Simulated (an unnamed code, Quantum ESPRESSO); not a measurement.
# Optical response of a layer of SnSeS (model structure), part 3 of 4

Aim: how much light one layer of SnSeS (model structure) absorbs, and at which energies. The cell was made here by substitution or stacking, whether or not such a phase is known. The cell is first relaxed with the unnamed code.

Quantum ESPRESSO 7.5; DFT, PBE, plane waves with norm-conserving potentials (PseudoDojo), scalar-relativistic, independent-particle optical response without local fields and without the non-local commutator.

So far. Step 3 (Ground state): There is a gap, 1.05 eV on this mesh (points off the mesh can give less), so no carriers' term is needed.

### Step 4. Ground state with the final occupations

Level of this step: DFT, PBE, plane waves with norm-conserving potentials (PseudoDojo), scalar-relativistic, ground state (Quantum ESPRESSO).

The ground state once more, with the occupations that the first run showed to fit.

scf.in

```
&control
  calculation = 'scf'
  prefix = 'x'
  outdir = './tmp'
  pseudo_dir = './'
  verbosity = 'high'
/
&system
  ibrav = 0
  nat = 3
  ntyp = 3
  ecutwfc = 70
  occupations = 'fixed'
/
&electrons
  conv_thr = 1e-09
  electron_maxstep = 100
/
ATOMIC_SPECIES
  Sn 1.0 Sn.upf
  Se 1.0 Se.upf
  S 1.0 S.upf
CELL_PARAMETERS angstrom
  3.784892795204 0.000000003267 0.000000000000
  -1.892446400431 3.277813309614 0.000000000000
  0.000000000000 0.000000000000 18.920309110000
ATOMIC_POSITIONS crystal
  Sn 1.000000000000 0.000000000000 0.495857051600
  Se 0.666666666667 0.333333333333 0.581205926900
  S 0.333333333333 0.666666666667 0.418794073100
K_POINTS automatic
  7 7 1 0 0 0
```

Command:

```
$ mpirun -n 4 pw.x -nk 4 -in scf.in
```

Output:

```text
[banner, memory and clock lines left out]

     using ibrav=0 with symmetry is DISCOURAGED, use correct ibrav instead

     G-vector sticks info

     bravais-lattice index     =            0
     lattice parameter (alat)  =       7.1524  a.u.
     unit-cell volume          =    1584.0272 (a.u.)^3
     number of atoms/cell      =            3
     number of atomic types    =            3
     number of electrons       =        36.00
     number of Kohn-Sham states=           18
     kinetic-energy cutoff     =      70.0000  Ry
     charge density cutoff     =     280.0000  Ry
     scf convergence threshold =      1.0E-09
     mixing beta               =       0.7000
     number of iterations used =            8  plain     mixing
     Exchange-correlation= PBE
                           (   1   4   3   4   0   0   0)

     celldm(1)=   7.152411  celldm(2)=   0.000000  celldm(3)=   0.000000
     celldm(4)=   0.000000  celldm(5)=   0.000000  celldm(6)=   0.000000

     crystal axes: (cart. coord. in units of alat)
               a(1) = (   1.000000   0.000000   0.000000 )
               a(2) = (  -0.500000   0.866025   0.000000 )
               a(3) = (   0.000000   0.000000   4.998902 )

     reciprocal axes: (cart. coord. in units 2 pi/alat)
               b(1) = (  1.000000  0.577350 -0.000000 )
               b(2) = ( -0.000000  1.154701  0.000000 )
               b(3) = (  0.000000 -0.000000  0.200044 )

     ./Sn.upf
     Pseudo is Norm-conserving + core correction, Zval = 14.0
     Generated using ONCVPSP code by D. R. Hamann
     Using radial grid of 1628 points,  6 beta functions with:
                l(1) =   0
                l(2) =   0
                l(3) =   1
                l(4) =   1
                l(5) =   2
                l(6) =   2

     ./Se.upf
     Pseudo is Norm-conserving + core correction, Zval = 16.0
     Generated using ONCVPSP code by D. R. Hamann
     Using radial grid of 1214 points,  6 beta functions with:
                l(1) =   0
                l(2) =   0
                l(3) =   1
                l(4) =   1
                l(5) =   2
                l(6) =   2

     ./S.upf
     Pseudo is Norm-conserving + core correction, Zval =  6.0
     Generated using ONCVPSP code by D. R. Hamann
     Using radial grid of 1146 points,  6 beta functions with:
                l(1) =   0
                l(2) =   0
                l(3) =   1
                l(4) =   1
                l(5) =   2
                l(6) =   2

     atomic species   valence    mass     pseudopotential
     Sn               14.00     1.00000     Sn( 1.00)
     Se               16.00     1.00000     Se( 1.00)
     S                 6.00     1.00000     S ( 1.00)

      6 Sym. Ops. (no inversion) found

                                    s                        frac. trans.

     [... symmetry matrices left out ...]
   Cartesian axes

     site n.     atom                  positions (alat units)
         1        Sn     tau(   1) = (   1.0000000   0.0000000   2.4787409  )
         2        Se     tau(   2) = (   0.5000000   0.2886751   2.9053916  )
         3        S      tau(   3) = (  -0.0000000   0.5773503   2.0935106  )

   Crystallographic axes

     site n.     atom                  positions (cryst. coord.)
         1        Sn     tau(   1) = (  1.0000000  0.0000000  0.4958571  )
         2        Se     tau(   2) = (  0.6666667  0.3333333  0.5812059  )
         3        S      tau(   3) = (  0.3333333  0.6666667  0.4187941  )

     number of k points=     8
                       cart. coord. in units 2pi/alat
        k(    1) = (   0.0000000   0.0000000   0.0000000), wk =   0.0408163
        k(    2) = (  -0.0000000   0.1649572   0.0000000), wk =   0.2448980
        k(    3) = (  -0.0000000   0.3299144   0.0000000), wk =   0.2448980
        k(    4) = (  -0.0000000   0.4948717   0.0000000), wk =   0.2448980
        k(    5) = (   0.1428571   0.2474358   0.0000000), wk =   0.2448980
        k(    6) = (   0.1428571   0.4123930   0.0000000), wk =   0.4897959
        k(    7) = (   0.1428571   0.5773503   0.0000000), wk =   0.2448980
        k(    8) = (   0.2857143   0.4948717   0.0000000), wk =   0.2448980

                       cryst. coord.
        k(    1) = (   0.0000000   0.0000000   0.0000000), wk =   0.0408163
        k(    2) = (   0.0000000   0.1428571   0.0000000), wk =   0.2448980
        k(    3) = (   0.0000000   0.2857143   0.0000000), wk =   0.2448980
        k(    4) = (   0.0000000   0.4285714   0.0000000), wk =   0.2448980
        k(    5) = (   0.1428571   0.1428571   0.0000000), wk =   0.2448980
        k(    6) = (   0.1428571   0.2857143   0.0000000), wk =   0.4897959
        k(    7) = (   0.1428571   0.4285714   0.0000000), wk =   0.2448980
        k(    8) = (   0.2857143   0.2857143   0.0000000), wk =   0.2448980

     Dense  grid:   125093 G-vectors     FFT dimensions: (  40,  40, 192)

     Initial potential from superposition of free atoms

     starting charge      35.9984, renormalised to      36.0000

     negative rho (up, down):  2.405E-05 0.000E+00
     Starting wfcs are   22 randomized atomic wfcs

     Self-consistent Calculation

     iteration #  1     ecut=    70.00 Ry     beta= 0.70
     Davidson diagonalization with overlap

------------------
     ethr =  1.00E-02,  avg # of iterations =  2.0

     Threshold (ethr) on eigenvalues was too large:
     Diagonalizing with lowered threshold

     Davidson diagonalization with overlap

------------------
     ethr =  4.04E-04,  avg # of iterations =  2.6

     negative rho (up, down):  1.312E-06 0.000E+00

     total energy              =    -422.17754203 Ry
     estimated scf accuracy    <       0.12137251 Ry

     iteration #  2     ecut=    70.00 Ry     beta= 0.70
     Davidson diagonalization with overlap

------------------
     ethr =  3.37E-04,  avg # of iterations =  4.1

     negative rho (up, down):  5.933E-07 0.000E+00

     total energy              =    -422.18923461 Ry
     estimated scf accuracy    <       0.16839274 Ry

     iteration #  3     ecut=    70.00 Ry     beta= 0.70
     Davidson diagonalization with overlap

------------------
     ethr =  3.37E-04,  avg # of iterations =  4.4

     negative rho (up, down):  2.681E-07 0.000E+00

     total energy              =    -422.21660503 Ry
     estimated scf accuracy    <       0.05570681 Ry

     iteration #  4     ecut=    70.00 Ry     beta= 0.70
     Davidson diagonalization with overlap

------------------
     ethr =  1.55E-04,  avg # of iterations =  4.5

     negative rho (up, down):  3.351E-08 0.000E+00

     total energy              =    -422.22678676 Ry
     estimated scf accuracy    <       0.01277818 Ry

     iteration #  5     ecut=    70.00 Ry     beta= 0.70
     Davidson diagonalization with overlap

------------------
     ethr =  3.55E-05,  avg # of iterations =  3.4

     total energy              =    -422.22850009 Ry
     estimated scf accuracy    <       0.00057974 Ry

     iteration #  6     ecut=    70.00 Ry     beta= 0.70
     Davidson diagonalization with overlap

------------------
     ethr =  1.61E-06,  avg # of iterations =  5.4

     total energy              =    -422.22872368 Ry
     estimated scf accuracy    <       0.00053439 Ry

     iteration #  7     ecut=    70.00 Ry     beta= 0.70
     Davidson diagonalization with overlap

------------------
     ethr =  1.48E-06,  avg # of iterations =  2.2

     total energy              =    -422.22873304 Ry
     estimated scf accuracy    <       0.00007562 Ry

     iteration #  8     ecut=    70.00 Ry     beta= 0.70
     Davidson diagonalization with overlap

------------------
     ethr =  2.10E-07,  avg # of iterations =  5.1

     total energy              =    -422.22875425 Ry
     estimated scf accuracy    <       0.00004970 Ry

     iteration #  9     ecut=    70.00 Ry     beta= 0.70
     Davidson diagonalization with overlap

------------------
     ethr =  1.38E-07,  avg # of iterations =  3.0

     total energy              =    -422.22875823 Ry
     estimated scf accuracy    <       0.00000269 Ry

     iteration # 10     ecut=    70.00 Ry     beta= 0.70
     Davidson diagonalization with overlap

------------------
     ethr =  7.48E-09,  avg # of iterations =  5.2

     total energy              =    -422.22875918 Ry
     estimated scf accuracy    <       0.00000153 Ry

     iteration # 11     ecut=    70.00 Ry     beta= 0.70
     Davidson diagonalization with overlap

------------------
     ethr =  4.24E-09,  avg # of iterations =  2.2

     total energy              =    -422.22875921 Ry
     estimated scf accuracy    <       0.00000024 Ry

     iteration # 12     ecut=    70.00 Ry     beta= 0.70
     Davidson diagonalization with overlap

------------------
     ethr =  6.72E-10,  avg # of iterations =  5.2

     total energy              =    -422.22875927 Ry
     estimated scf accuracy    <       0.00000005 Ry

     iteration # 13     ecut=    70.00 Ry     beta= 0.70
     Davidson diagonalization with overlap

------------------
     ethr =  1.45E-10,  avg # of iterations =  3.8

     End of self-consistent calculation

          k = 0.0000 0.0000 0.0000 ( 15791 PWs)   bands (ev):

   -48.5621 -48.5621 -48.5265 -48.5265 -48.5154 -23.0762 -23.0762 -23.0456
   -23.0292 -23.0292 -15.4042 -13.9300  -7.2991  -2.9993  -2.8341  -2.8341
    -1.9374  -1.9374

     occupation numbers
     1.0000   1.0000   1.0000   1.0000   1.0000   1.0000   1.0000   1.0000
     1.0000   1.0000   1.0000   1.0000   1.0000   1.0000   1.0000   1.0000
     1.0000   1.0000

          k =-0.0000 0.1650 0.0000 ( 15733 PWs)   bands (ev):

   -48.5617 -48.5617 -48.5262 -48.5260 -48.5150 -23.0842 -23.0678 -23.0400
   -23.0345 -23.0291 -15.2051 -13.7958  -7.3831  -3.9681  -3.2224  -2.9757
    -2.8559  -1.9756

     occupation numbers
     1.0000   1.0000   1.0000   1.0000   1.0000   1.0000   1.0000   1.0000
     1.0000   1.0000   1.0000   1.0000   1.0000   1.0000   1.0000   1.0000
     1.0000   1.0000

          k =-0.0000 0.3299 0.0000 ( 15660 PWs)   bands (ev):

   -48.5607 -48.5607 -48.5262 -48.5261 -48.5143 -23.1059 -23.0542 -23.0474
   -23.0232 -23.0225 -14.6548 -13.4965  -7.9213  -5.3912  -3.9923  -3.8643
    -2.7183  -2.1566

     occupation numbers
     1.0000   1.0000   1.0000   1.0000   1.0000   1.0000   1.0000   1.0000
     1.0000   1.0000   1.0000   1.0000   1.0000   1.0000   1.0000   1.0000
     1.0000   1.0000

     [... further k points left out ...]

     highest occupied level (ev):    -1.9374

!    total energy              =    -422.22875928 Ry
     estimated scf accuracy    <          1.7E-10 Ry

     The total energy is the sum of the following terms:
     one-electron contribution =   -1502.61712220 Ry
     hartree contribution      =     753.57272846 Ry
     xc contribution           =     -98.87776466 Ry
     ewald contribution        =     425.69339913 Ry

     convergence has been achieved in  13 iterations

     XML data file, charge density, pseudopotentials, collected wavefunctions

```

Hardware: 4 MPI ranks of Arm Neoverse V1, shared host.

(Continued in part 4 of 4.)

[Machine, clock, banner and «Message from routine» lines are left out of the logs.]

[Logs are printed without paths, hosts, clocks, repeated set-up lines and the standing remarks that a program may print on its own settings, such as how far it seeks lower states.]

[Hosts, paths, dates, database ids (printed as entryN), source tags and the programs' standing remarks are cut or masked in the printed files.]
